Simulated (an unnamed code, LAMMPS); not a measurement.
# Aqueous Cs+ and SO4 2-, 2.6 mol of salt per kg of water at 360 K (143 atoms): cost and accuracy of settings

Aim: see how far forces, energy, pressure and gap of aqueous Cs+ and SO4 2-, 2.6 mol of salt per kg of water at 360 K (143 atoms) move when the settings change, and what each change costs. A setting counts as converged where the r.m.s. difference of forces stays under 1 % of the r.m.s. force.

Method: Kohn-Sham DFT, PBE+D4, PAW (set soft_2), plane waves, in the unnamed code.

Most raw output is cut from this account.

## Step 1: Set-up

The cell holds 143 atoms: 51 O, 2 S, 86 H and 4 Cs. Its edges and angles: a = 11.412 Å, b = 11.412 Å, c = 11.412 Å, α = 90.0°, β = 90.0°, γ = 90.0°. 43 H2O, 4 Cs+, 2 SO4 2- placed at random, at 1.67 g/cm³; overlaps pushed apart, then 10 ps at 420 K with Joung-Cheatham ions (J. Phys. Chem. B 112, 9020 (2008)); MMFF94 bonds, angles, torsions, charges and radii (Halgren, J. Comput. Chem. 17, 490 (1996)) in harmonic and 12-6 forms; SPC/E water (Berendsen, Grigera and Straatsma, J. Phys. Chem. 91, 6269 (1987)); charges of ions scaled by 0.85. Snapshot after 20 ps at 360 K and fixed volume.

Before any run, some limits are plain. The network of contacts between molecules at the start is that of the classical potential that made the cell, and needn't be the one that DFT or experiment would give. The concentration wasn't checked against solubility and may exceed it. The density was typed from a rule of thumb and may lie off the real one at this temperature. Only the Γ point is sampled in the main run, in a cell whose shortest periodic width is 11 Å. The levels lack spin–orbit coupling, which is large for the heavy elements here.

## Step 2: The classical run that made the cell

A classical potential supplies the starting structure, since it reaches far longer times than DFT.

This step: classical MD, Joung-Cheatham ions (J. Phys. Chem. B 112, 9020 (2008)); MMFF94 bonds, angles, torsions, charges and radii (Halgren, J. Comput. Chem. 17, 490 (1996)) in harmonic and 12-6 forms; SPC/E water (Berendsen, Grigera and Straatsma, J. Phys. Chem. 91, 6269 (1987)); charges of ions scaled by 0.85 (LAMMPS 22 Jul 2025 - Update 4).

Contents of in.lmp:

```
# aqueous Cs+ and SO4 2-, 2.6 mol of salt per kg of water
units real
atom_style full
boundary p p p
bond_style harmonic
angle_style harmonic
dihedral_style opls
improper_style harmonic
special_bonds lj 0 0 0.5 coul 0 0 0.75
read_data data.lmp
neigh_modify delay 0 every 1 check yes one 4000
comm_modify cutoff 12.0
timestep 0.5
thermo_style custom step time temp pe press density
thermo_modify norm yes
# push overlapping molecules apart
pair_style soft 2.6
pair_coeff * * 0.0
variable a equal ramp(1,60)
fix ad all adapt 1 pair soft a * * v_a
velocity all create 420 39658 mom yes dist gaussian
fix lim all nve/limit 0.03
fix lan all langevin 420 420 50 39659 zero yes
thermo 1000
run 3000 post no
unfix ad
pair_style lj/cut/coul/long 9.0
pair_modify mix arithmetic tail yes
pair_coeff 1 1 0.0763 3.0960   # O
pair_coeff 2 2 0.2681 3.4180   # S
pair_coeff 3 3 0.1553 3.1660   # O
pair_coeff 4 4 0.0000 1.0000   # H
pair_coeff 5 5 0.0899 3.6010   # Cs
kspace_style pppm 1.0e-4
# [... 18 lines left out ...]
compute msd all msd com yes
thermo 5000
fix md all nvt temp 360 360 100
run 20000 post no
print "== T360: mean square displacement over the hold $(c_msd[4]:%.2f) A^2"
unfix md
uncompute msd
write_dump all custom T360.dump id type xs ys zs modify sort id
```

The run is started by

```
> lmp -in in.lmp -log none -nocite
```

The input also reads data.lmp (atoms, bonds and types; not printed here).

## Step 3: Plane-wave single point

The first run fixes the reference, at a cutoff of 420 eV.

Contents of input.yaml:

```yaml
crystal:
  lattice:
    - [11.41226, 0.0, 0.0]
    - [0.0, 11.41226, 0.0]
    - [0.0, 0.0, 11.41226]
  atoms:
    - { symbol: O, position: [0.01073, 0.70077, 0.35945] }
    - { symbol: S, position: [0.99781, 0.61428, 0.45055] }
    - { symbol: O, position: [0.91805, 0.66015, 0.53796] }
    - { symbol: O, position: [0.93452, 0.51535, 0.39684] }
    - { symbol: O, position: [0.10957, 0.5874, 0.50622] }
    - { symbol: O, position: [0.56519, 0.21729, 0.33516] }
    - { symbol: S, position: [0.48681, 0.13206, 0.38496] }
    - { symbol: O, position: [0.55255, 0.03462, 0.43026] }
    - { symbol: O, position: [0.42199, 0.18704, 0.4829] }
    - { symbol: O, position: [0.4034, 0.09383, 0.30215] }
    - { symbol: O, position: [0.05302, 0.23225, 0.86913] }
    - { symbol: H, position: [0.09861, 0.25906, 0.93899] }
    - { symbol: H, position: [0.08289, 0.15414, 0.84298] }
    - { symbol: O, position: [0.23156, 0.23744, 0.60695] }
    - { symbol: H, position: [0.16947, 0.1761, 0.59924] }
    - { symbol: H, position: [0.3063, 0.2079, 0.57202] }
    - { symbol: O, position: [0.97171, 0.87152, 0.57646] }
    - { symbol: H, position: [0.92946, 0.881, 0.65264] }
    - { symbol: H, position: [0.97078, 0.78715, 0.55285] }
    - { symbol: O, position: [0.10369, 0.057, 0.50746] }
    - { symbol: H, position: [0.07387, 0.97505, 0.516] }
    - { symbol: H, position: [0.15591, 0.06191, 0.43728] }
    - { symbol: O, position: [0.84022, 0.16157, 0.64252] }
    - { symbol: H, position: [0.86788, 0.2203, 0.70138] }
    - { symbol: H, position: [0.90914, 0.11903, 0.60908] }
    - { symbol: O, position: [0.71783, 0.66668, 0.36969] }
    - { symbol: H, position: [0.80148, 0.68915, 0.35647] }
    - { symbol: H, position: [0.67603, 0.66313, 0.29276] }
    - { symbol: O, position: [0.50958, 0.63187, 0.76176] }
    - { symbol: H, position: [0.4943, 0.6002, 0.6815] }
    - { symbol: H, position: [0.44035, 0.616, 0.81308] }
    - { symbol: O, position: [0.96901, 0.28256, 0.39292] }
    [... 105 atom lines left out ...]
    - { symbol: H, position: [0.72494, 0.95613, 0.75316] }
    - { symbol: H, position: [0.60387, 0.0309, 0.76814] }
    - { symbol: Cs, position: [0.34278, 0.61741, 0.12275] }
    - { symbol: Cs, position: [0.45609, 0.28, 0.80423] }
    - { symbol: Cs, position: [0.73502, 0.42161, 0.48492] }
    - { symbol: Cs, position: [0.77831, 0.95224, 0.3837] }
kpoints:
  mp_grid: { grid: [1, 1, 1] }
hamiltonian:
  xc: pbe
  dispersion: d4
scf:
  occupations: { method: fixed }
output:
  forces: true
  stress: true
  populations: true
  dos:
    method: { smearing: { sigma: 0.15 } }
    de: 0.1
    projected: { site_lists: { Cs: [Cs], H: [H], O: [O], S: [S] } }
  eigenvalues: true
  write_density: true
  write_potential: true
  volumetric_format: npy
```

The run is started by

```
> dft run input.yaml --threads 8 --pin off --max-ram 15872MiB --backend cpu --events-out ev --progress --plain --runs-dir out
```

It took 9.5 s on 8 threads of Intel Xeon Platinum 8488C (Sapphire Rapids), shared host; peak memory 2 GiB; 65 s of CPU time.

The program notes that the exchange-correlation potential is rough where the density is thin.

Numbers from this run:

* free energy: -54816.4669 eV
* free energy per atom: -383.3319 eV/atom
* SCF cycles: 9
* pressure: 0.1958 GPa
* r.m.s. force component: 0.7317 eV/Å
* longest force: 5.773 eV/Å
* Fermi energy: -0.665 eV
* gap (highest filled to lowest empty level): 4.105 eV
* spilling of the projection: 0.01157

The r.m.s. force component of 0.73 eV/Å and the pressure of 0.20 GPa set the scale for the differences below.

## Step 4: Functional RPBE+D4

This functional strengthens the gradient correction of exchange, which tends to weaken binding against PBE. Besides, the parameters of the dispersion term change with the functional.

This step: Kohn-Sham DFT, RPBE+D4, PAW (set soft_2), plane waves (unnamed code).

input.yaml, the sections that differ from step 3:

```yaml
hamiltonian:
  xc: rpbe
  dispersion: d4
output:
  forces: true
  stress: true
  populations: true
  dos:
    method: { smearing: { sigma: 0.1 } }
    de: 0.1
    projected: { site_lists: { Cs: [Cs], H: [H], O: [O], S: [S] } }
  eigenvalues: true
# crystal, kpoints, scf: as in step 3
```

Elapsed: 9 s, on 8 threads; peak memory 2 GiB; 62 s of CPU time.

Forces differ from the reference by 66 meV/Å r.m.s., 9.0 % of their size; the pressure by +0.45 GPa and the gap by +0.16 eV.

## Step 5: Support functions low

With localised support functions most steps grow linearly with size, though the diagonalisation grows faster unless the density matrix is cut; this run measures error and cost at this size.

This step: Kohn-Sham DFT, PBE+D4, PAW (set soft_2), localised support functions (low) (unnamed code).

input.yaml, the sections that differ from step 4:

```yaml
hamiltonian:
  xc: pbe
  dispersion: d4
scf:
  occupations: { method: fixed }
  eigensolver: { kind: { support_functions: { accuracy: low } } }
  max_iter: 150
output:
  forces: true
  stress: true
  populations: true
  dos:
    method: { smearing: { sigma: 0.08 } }
    de: 0.1
    projected: { site_lists: { Cs: [Cs], H: [H], O: [O], S: [S] } }
  eigenvalues: true
# crystal, kpoints: as in step 4
```

Run time: 61 s. Hardware: 8 threads; peak memory 3.5 GiB; 7.8 min of CPU time.

The program notes that the band table was not solved further than the SCF left it and it switched symmetry off.

Keys that differ from the reference: support_functions.accuracy = "low" and scf.max_iter = 150.

Forces differ from the reference by 12 meV/Å r.m.s., 1.7 % of their size, over a tolerance of 1 %; the energy by -5.9 meV/atom and the pressure by -0.068 GPa. It took 61 s and 12 cycles; the reference's time can't be set against it, since the two runs asked for unlike analyses.

## Step 6: Functional revPBE+D4

This step: Kohn-Sham DFT, revPBE+D4, PAW (set soft_2), plane waves (unnamed code).

input.yaml, the sections that differ from step 5:

```yaml
hamiltonian:
  xc: revpbe
  dispersion: d4
scf:
  occupations: { method: fixed }
output:
  forces: true
  stress: true
  populations: intrinsic
  dos:
    method: { smearing: { sigma: 0.15 } }
    de: 0.1
    projected: { site_lists: { Cs: [Cs], H: [H], O: [O], S: [S] } }
  eigenvalues: true
# crystal, kpoints: as in step 5
```

The job ended after 8 s (8 threads; peak memory 2 GiB).

Forces differ from the reference by 54 meV/Å r.m.s., 7.4 % of their size; the pressure by +0.26 GPa and the gap by +0.22 eV.

## Step 7: Cutoff 300 eV

The basis is cut, and this run measures the price in accuracy. It goes from 420 to 300 eV.

This step: Kohn-Sham DFT, PBE+D4, PAW (set soft_2), plane waves (unnamed code).

Changes to input.yaml since step 6:

```diff
@@ -10,3 +10,3 @@
 hamiltonian:
-  xc: revpbe
+  xc: pbe
   dispersion: d4
@@ -17,3 +17,3 @@
   stress: true
-  populations: intrinsic
+  populations: true
   dos:
@@ -23 +23,3 @@
   eigenvalues: true
+basis:
+  ecutwfc: "300 eV"
```

Elapsed: 6.7 s, on 8 threads; peak memory 1.4 GiB; 46 s of CPU time.

The program notes that the cutoff lies under the one recommended for these potentials.

Forces differ from the reference by 46 meV/Å r.m.s., 6.3 % of their size, far over a tolerance of 1 %; the energy by +192 meV/atom, the pressure by -0.079 GPa and the gap by -0.036 eV. The setting is coarser than the default on purpose.

## Step 8: K-mesh 2×2×2

A denser mesh tests the sampling of the Brillouin zone.

Changes to input.yaml since step 7:

```diff
@@ -8,3 +8,3 @@
 kpoints:
-  mp_grid: { grid: [1, 1, 1] }
+  mp_grid: { grid: [2, 2, 2] }
 hamiltonian:
@@ -23,3 +23 @@
   eigenvalues: true
-basis:
-  ecutwfc: "300 eV"
```

The job ended after 57 s (8 threads; peak memory 12 GiB; 7.1 min of CPU time).

The program notes that it cut back its work space to fit the memory limit.

Forces differ from the reference by 1.2 meV/Å r.m.s., 0.17 % of their size, well within a tolerance of 1 %; the energy by -0.32 meV/atom. It took 57 s and 9 cycles; the reference's time can't be set against it, since the two runs asked for unlike analyses.

## Step 9: Support functions medium

The cell is solved in localised support functions. Besides, the program derives a nominal cutoff of 464 eV for this run, against the reference's 420.

This step: Kohn-Sham DFT, PBE+D4, PAW (set soft_2), localised support functions (medium) (unnamed code).

input.yaml, the sections that differ from step 8:

```yaml
kpoints:
  mp_grid: { grid: [1, 1, 1] }
scf:
  occupations: { method: fixed }
  eigensolver: { kind: { support_functions: { accuracy: medium } } }
  max_iter: 150
output:
  forces: true
  stress: true
  populations: true
  dos:
    method: { smearing: { sigma: 0.08 } }
    de: 0.1
    projected: { site_lists: { Cs: [Cs], H: [H], O: [O], S: [S] } }
  eigenvalues: true
# crystal, hamiltonian: as in step 8
```

Wall time 69 s (8 threads); peak memory 3.6 GiB.

Keys that differ from the reference: support_functions.accuracy = "medium" and scf.max_iter = 150.

Forces differ from the reference by 12 meV/Å r.m.s., 1.7 % of their size, over a tolerance of 1 %; the energy by -5.9 meV/atom and the pressure by -0.069 GPa. It took 69 s and 14 cycles; the reference's time can't be set against it, since the two runs asked for unlike analyses.

## Step 10: Dispersion D3(BJ)

One dispersion term is swapped for another; the reference holds D4. Such a term doesn't depend on the density, so the levels stay.

This step: Kohn-Sham DFT, PBE+D3(BJ), PAW (set soft_2), plane waves (unnamed code).

input.yaml, the sections that differ from step 9:

```yaml
hamiltonian:
  xc: pbe
  dispersion: d3bj
scf:
  occupations: { method: fixed }
output:
  forces: true
  stress: true
  populations: true
  dos:
    method: { smearing: { sigma: 0.1 } }
    de: 0.1
    projected: { site_lists: { Cs: [Cs], H: [H], O: [O], S: [S] } }
  eigenvalues: true
# crystal, kpoints: as in step 9
```

The job ended after 6.9 s (8 threads; peak memory 2 GiB).

Forces differ from the reference by 5.4 meV/Å r.m.s., 0.74 % of their size; the pressure by -0.074 GPa.

## Step 11: JTH PAW set (1380 eV)

Another set of potentials is tried, to see how much of the result hangs on them. Both sets freeze the same number of core electrons. Besides, the cutoff goes from 420 to 1380 eV.

This step: Kohn-Sham DFT, PBE+D4, PAW (jth set), plane waves (unnamed code).

Changes to input.yaml since step 10:

```diff
@@ -11,3 +11,4 @@
   xc: pbe
-  dispersion: d3bj
+  dispersion: d4
+  pseudopotentials: { kind: paw, source: jth }
 scf:
```

It took 48 s on 8 threads; peak memory 13 GiB.

Notices of the run: radial quadrature taken.

Keys that differ from the reference: hamiltonian.pseudopotentials.kind = "paw" and hamiltonian.pseudopotentials.source = "jth".

Forces differ from the reference by 32 meV/Å r.m.s., 4.3 % of their size; the pressure by +0.095 GPa. It took 48 s and 12 cycles; the reference's time can't be set against it, since the two runs asked for unlike analyses.

## Step 12: Other settings

Changed here: scf.initial_density.chi_scale = 0.0 and scf.lower_state_search = "off".

This step: Kohn-Sham DFT, PBE+D4, PAW (set soft_2), plane waves (unnamed code).

input.yaml, the sections that differ from step 11:

```yaml
hamiltonian:
  xc: pbe
  dispersion: d4
scf:
  occupations: { method: fixed }
  initial_density: { chi_scale: 0.0 }
  lower_state_search: "off"
output:
  forces: true
  stress: true
  populations: intrinsic
  dos:
    method: { smearing: { sigma: 0.1 } }
    de: 0.1
    projected: { site_lists: { Cs: [Cs], H: [H], O: [O], S: [S] } }
  eigenvalues: true
# crystal, kpoints: as in step 11
```

Run time: 9.1 s. Hardware: 8 threads; peak memory 1.9 GiB; 64 s of CPU time.

Forces differ from the reference by 0.016 meV/Å r.m.s., 0.0021 % of their size, well within a tolerance of 1 %.

## Step 13: What each setting buys

Differences are against the plane-wave reference (Kohn-Sham DFT, PBE+D4, PAW (set soft_2), plane waves), whose r.m.s. force component is 0.732 eV/Å. Energies are set beside the reference only for runs with its functional, potentials and electron count. The program adds a Pulay correction for the finite basis to its stress, so pressure follows the cutoff otherwise than in a code without one. Times are for 8 threads of Intel Xeon Platinum 8488C (Sapphire Rapids), shared host. The reference's time includes grids, which some other runs skip.

```
                                                                   run  Δ force, r.m.s. (meV/Å)  share of r.m.s. force (%)  Δ energy (meV/atom)  Δ pressure (GPa)  Δ gap (eV)  cycles   time  host memory (GiB)
                                                             reference                        -                          -                    -                 -           -       9  9.5 s                2.0
                                                    functional RPBE+D4                     65.7                       8.97                    -             0.450       0.156       9    9 s                2.0
                                                 support functions low                     12.3                       1.68                -5.90           -0.0678      1.0e-4      12   61 s                3.5
                                                  functional revPBE+D4                     54.3                       7.43                    -             0.255       0.216       9    8 s                2.0
                                                         cutoff 300 eV                     46.3                       6.33                  192           -0.0792     -0.0365       9  6.7 s                1.4
                                                          k-mesh 2×2×2                     1.23                      0.168               -0.317           -0.0028     -5.0e-4       9   57 s                 12
                                              support functions medium                     12.2                       1.67                -5.90           -0.0686      2.0e-4      14   69 s                3.6
                                                     dispersion D3(BJ)                     5.38                      0.736                    -           -0.0745           0       9  6.9 s                2.0
                                                 JTH PAW set (1380 eV)                     31.8                       4.34                    -            0.0954      0.0047      12   48 s                 13
scf.initial_density.chi_scale = 0.0 and scf.lower_state_search = "off"                    0.016                     0.0021                    0                 0           0      11  9.1 s                1.9
```

(Part 1 of 2 ends here.)

[Logs are printed without paths, hosts, clocks, repeated set-up lines and the standing remarks that a program may print on its own settings, such as how far it seeks lower states.]

[Hosts, paths, dates, database ids (printed as entryN), source tags and the programs' standing remarks are cut or masked in the printed files.]

[The MMFF94 radii named for the starting cell were scaled by 0.96; in molecules described by MMFF94, hydrogen bound to N, O or S took a small fixed 12-6 site in their place.]
